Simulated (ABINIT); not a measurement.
# Gallium (Cmce): zone-centre phonons

Which modes does Gallium (Cmce) have at the zone centre?

Program: ABINIT 10.8.3. Level of theory: DFT LDA, scalar-relativistic, plane waves, HGH norm-conserving pseudopotentials. Results are calculated unless marked as measured.

Most raw output is cut from this account.

## 1. The starting structure

The structure is orthorhombic, space group Cmce (No. 64). The conventional cell has a = 4.523 Å, b = 7.661 Å, c = 4.524 Å, α = 90.00°, β = 90.00°, γ = 90.00°. Nearest to Ga lie 5 Ga at 2.48 to 2.73 Å.

## 2. A first look

A first run with smearing and empty bands tells whether the crystal has a gap, which decides between fixed occupations and smearing later on.

probe.abi

```
# ground state
tolvrs 1.0d-08
prtden 1
prtwf 1

# basis, mesh and filling
ecut 20.0
ixc 7
ngkpt 6 6 4
nshiftk 1
shiftk 0.0 0.0 0.0
istwfk *1
occopt 7
tsmear 0.005
nband 12
nstep 100
diemac 9.0
prtebands 0
prtgsr 0
useylm 1

# cell and atoms
acell 8.406013411 8.406013411 8.549120988
rprim 
    0.5083998112 -0.8611211483 0.0
    0.5083998112 0.8611211483 0.0
    0.0 0.0 1.0
ntypat 1
znucl 31
natom 4
typat 1 1 1 1
xred 
    0.8451000000 0.1549000000 0.0810000000
    0.6549000000 0.3451000000 0.5810000000
    0.1549000000 0.8451000000 0.9190000000
    0.3451000000 0.6549000000 0.4190000000
pp_dirpath "./pseudo"
pseudos "Ga.hgh"
```

Launch:

```
$ OMP_NUM_THREADS=1 mpirun -n 16 abinit probe.abi > probe.log
```

Elapsed: 2.6 s, on 16 MPI ranks of Arm Neoverse V1, shared host; 40 s of CPU time.

Read from the output:

* volume per atom: 19.59 Å³
* pressure: -6.257 GPa
* gap on the k-mesh: 0 eV

No gap opens on this mesh, so smearing is kept; the printed pressure holds the stress of the finite basis too.

## 3. Relaxing the cell and atoms

The harmonic expansion needs vanishing forces, and a free crystal bears no stress, so cell and atoms are brought to rest. Stress is more sensitive to the basis than forces are: the last 3 Ha under the cutoff are smoothed with ecutsm, and the cutoff is raised above that of the later runs.

relax.abi

```
# relaxation
ionmov 2
optcell 2
dilatmx 1.08
ntime 40
tolmxf 1.0d-05
tolvrs 1.0d-14
prtwf 0
prtden 0
chksymtnons 0

# basis, mesh and filling
ecut 26.0
ecutsm 3.0
ixc 7
ngkpt 10 10 8
nshiftk 1
shiftk 0.0 0.0 0.0
istwfk *1
occopt 7
tsmear 0.01
nband 12
nstep 100
diemac 1000000.0
prtebands 0
prtgsr 0
useylm 1

# cell and atoms
acell 8.406013411 8.406013411 8.549120988
rprim 
    0.5083998112 -0.8611211483 0.0
    0.5083998112 0.8611211483 0.0
    0.0 0.0 1.0
ntypat 1
znucl 31
natom 4
typat 1 1 1 1
xred 
    0.8451000000 0.1549000000 0.0810000000
    0.6549000000 0.3451000000 0.5810000000
    0.1549000000 0.8451000000 0.9190000000
    0.3451000000 0.6549000000 0.4190000000
pp_dirpath "./pseudo"
pseudos "Ga.hgh"
```

Launch:

```
$ OMP_NUM_THREADS=1 mpirun -n 16 abinit relax.abi > relax.log
```

Elapsed: 4.9 min, on 16 MPI ranks; 79 min of CPU time.

Step by step (22 of 23):

| step | energy less that of the first step (eV) | largest force (eV/Å) | volume (Å³) |
| --- | --- | --- | --- |
| 1 | 0.0000 | 0.1029 | 78.38 |
| 2 | -0.0552 | 0.0875 | 76.89 |
| 3 | -0.1872 | 0.0482 | 67.73 |
| 4 | -0.1973 | 0.0287 | 69.81 |
| 5 | -0.1977 | 0.0295 | 69.50 |
| 6 | -0.1978 | 0.0288 | 69.45 |
| 7 | -0.1981 | 0.0241 | 69.31 |
| 8 | -0.1983 | 0.0191 | 69.30 |
| 9 | -0.1984 | 0.0125 | 69.37 |
| 10 | -0.1984 | 0.0073 | 69.43 |
| 11 | -0.1985 | 0.0063 | 69.46 |
| 13 | -0.1985 | 0.0123 | 69.42 |
| 14 | -0.1985 | 0.0110 | 69.40 |
| 15 | -0.1985 | 0.0074 | 69.38 |
| 16 | -0.1985 | 0.0030 | 69.39 |
| 17 | -0.1986 | 0.0030 | 69.41 |
| 18 | -0.1986 | 0.0032 | 69.42 |
| 19 | -0.1986 | 0.0028 | 69.43 |
| 20 | -0.1986 | 0.0019 | 69.44 |
| 21 | -0.1986 | 0.0006 | 69.44 |
| 22 | -0.1986 | 0.0003 | 69.43 |
| 23 | -0.1986 | 0.0002 | 69.43 |

```csv
"conventional cell, symmetrised",before,after,change
a (Å),4.523,4.337,-4.1 %
b (Å),7.661,7.343,-4.2 %
c (Å),4.524,4.360,-3.6 %
volume (Å³/atom),19.59,17.36,-11.4 %
```

The atoms that moved most (Å, as changes of fractional coordinates times the final cell):

```
atom     dx      dy      dz  length
 Ga2  0.000  -0.003   0.012   0.012
 Ga3  0.000  -0.003  -0.012   0.012
 Ga4  0.000   0.003  -0.012   0.012
 Ga1  0.000   0.003   0.012   0.012
```

Read from the output:

```
volume per atom : 17.36 Å³
pressure        : -0.002308 GPa
```

The volume changes by -11.4 % in this run and stands -11.4 % from the first cell.

## 4. Ground state

The response is built on these wavefunctions, so the potential is converged far more tightly than an energy would need. Smearing stays on, as the first look found no gap above 0.3 eV.

gs.abi

```
# ground state
tolvrs 1.0d-16
prtden 1
prtwf 1

# basis, mesh and filling
ecut 20.0
ixc 7
ngkpt 10 10 8
nshiftk 1
shiftk 0.0 0.0 0.0
istwfk *1
occopt 7
tsmear 0.01
nband 12
nstep 100
diemac 1000000.0
prtebands 0
prtgsr 0
useylm 1

# cell and atoms
acell 8.058175174 8.058175174 8.238441381
rprim 
    0.508583308 -0.8610127867 0.0
    0.508583308 0.8610127867 0.0
    0.0 0.0 1.0
ntypat 1
znucl 31
natom 4
typat 1 1 1 1
xred 
    0.8446426043 0.1553573957 0.0837144288
    0.6553573957 0.3446426043 0.5837144288
    0.1553573957 0.8446426043 0.9162855712
    0.3446426043 0.6553573957 0.4162855712
pp_dirpath "./pseudo"
pseudos "Ga.hgh"
```

Launch:

```
$ OMP_NUM_THREADS=1 mpirun -n 16 abinit gs.abi > gs.log
```

Wall time 8.4 s (16 MPI ranks); 2.2 min of CPU time.

Numbers from this step:

| Property | Result |
| --- | --- |
| pressure | -0.003242 GPa |

The cell stands at -0.0032 GPa, close enough for phonons.

## 5. Zone-centre response

At q = 0 one unit cell holds all displacements. The response is solved for single atoms along the cell's directions, and symmetry skips those that follow from others. The crystal is treated as a metal, which screens a static field, so no field response is asked.

dfpt_gamma.abi

```

# common to the responses
getwfk_filepath "gso_WFK"
kptopt 2
nqpt 1
qpt 0.0 0.0 0.0
asr 0
chneut 0

# displacements
rfphon 1
rfatpol 1 4
rfdir 1 1 1
tolvrs 1.0d-10
prtwf 0

# basis, mesh and filling
ecut 20.0
ixc 7
ngkpt 10 10 8
nshiftk 1
shiftk 0.0 0.0 0.0
istwfk *1
occopt 7
tsmear 0.01
nband 12
nstep 100
diemac 1000000.0
prtebands 0
prtgsr 0
useylm 1

# cell and atoms
acell 8.058175174 8.058175174 8.238441381
rprim 
    0.508583308 -0.8610127867 0.0
    0.508583308 0.8610127867 0.0
    0.0 0.0 1.0
ntypat 1
znucl 31
natom 4
typat 1 1 1 1
xred 
    0.8446426043 0.1553573957 0.0837144288
    0.6553573957 0.3446426043 0.5837144288
    0.1553573957 0.8446426043 0.9162855712
    0.3446426043 0.6553573957 0.4162855712
pp_dirpath "./pseudo"
pseudos "Ga.hgh"
```

Launch:

```
$ OMP_NUM_THREADS=1 mpirun -n 16 abinit dfpt_gamma.abi > dfpt_gamma.log
```

Wall time 28 s (16 MPI ranks); 7.4 min of CPU time.

This step gave:

- largest acoustic frequency at the zone centre before the sum rule: 0.33 cm⁻¹
- highest optical zone-centre mode (no LO-TO term): 245.8 cm⁻¹
- lowest optical zone-centre mode: 46.1 cm⁻¹

The acoustic modes at Γ come out as far as 0.3 cm⁻¹ from zero, where they should vanish, a small numerical error.

## 6. Modes with the sum rule

anaddb reads the merged derivatives and imposes the acoustic sum rule.

anaddb.abi

```
ddb_filepath "gamma_DDB"
output_file "anaddb.abo"
outdata_prefix "anaddb"
asr 1
chneut 1
enunit 2
eivec 1
nph1l 1
qph1l 0.0 0.0 0.0 1.0
```

mrgddb.in

```
gamma_DDB
merged
2
dfpt_gammao_DDB
gso_DDB
```

Launch:

```
$ mrgddb < mrgddb.in > mrgddb.log
$ OMP_NUM_THREADS=1 anaddb anaddb.abi > anaddb.log
```

The job ended after 0.51 s (1 thread).

No LO-TO term; unit eigenvectors of the mass-weighted matrix, from anaddb's displacements. Modes at Γ:

| mode | frequency (cm⁻¹) |
| --- | --- |
| 1 | 0.0 |
| 2 | 0.0 |
| 3 | 0.0 |
| 4 | 46.1 |
| 5 | 102.5 |
| 6 | 103.0 |
| 7 | 109.6 |
| 8 | 153.7 |
| 9 | 187.6 |
| 10 | 190.4 |
| 11 | 222.3 |
| 12 | 245.7 |

Displacements in mode 4 (46.1 cm⁻¹), the largest set to 1:
```
Ga1  1.00  0.00  0.00
Ga2 -1.00  0.00  0.00
Ga3 -1.00  0.00  0.00
Ga4  1.00  0.00  0.00
```

Displacements in mode 12 (245.7 cm⁻¹), the largest set to 1:
```
Ga1  0.00  1.00  0.18
Ga2  0.00 -1.00  0.18
Ga3  0.00 -1.00 -0.18
Ga4  0.00  1.00 -0.18
```

The rule moves no optical mode by more than 0.1 cm⁻¹.

## 7. Sum rules set otherwise (asr 0)

Without the rule the raw error of the acoustic modes shows.

Changes to anaddb.abi since step 6:

```diff
@@ -3,4 +3,4 @@
 outdata_prefix "anaddb"
-asr 1
-chneut 1
+asr 0
+chneut 0
 enunit 2
```

mrgddb.in is that of step 6.

It took 0.5 s on 1 thread.

Zone-centre frequencies as printed; negative means imaginary. Modes:

```
mode  frequency (cm⁻¹)
   1             -0.29
   2              0.32
   3              0.33
   4              46.1
   5             102.5
   6               103
   7             109.6
   8             153.7
   9             187.6
  10             190.3
  11             222.3
  12             245.8
```

## 8. Summary of results

```
space group after relaxation                                           : Cmce
volume per atom                                                        : 17.4 Å³
highest optical zone-centre mode (no LO-TO term)                       : 245.8 cm⁻¹
lowest optical zone-centre mode                                        : 46.1 cm⁻¹
imaginary optical modes at the zone centre (no q mesh in this session) : none
```

At the LDA level the optical modes of Gallium (Cmce) at the zone centre run from 46 to 246 cm⁻¹. These are harmonic frequencies at zero temperature: anharmonic shifts and linewidths and thermal expansion are left out. The HGH files keep few electrons and have no core correction, which is cheap but rough for Ga. In a metal the frequencies hang on the k mesh and the smearing, most of all near Kohn anomalies. The relaxed cell is 11 % smaller in volume than the measured one, and all results belong to that cell.

[Host names and launcher messages were left out of these logs when they were recorded.]

[Logs are printed without paths, hosts, clocks, repeated set-up lines and the standing remarks that a program may print on its own settings, such as how far it seeks lower states.]

[Hosts, paths, dates, database ids (printed as entryN), source tags and the programs' standing remarks are cut or masked in the printed files.]
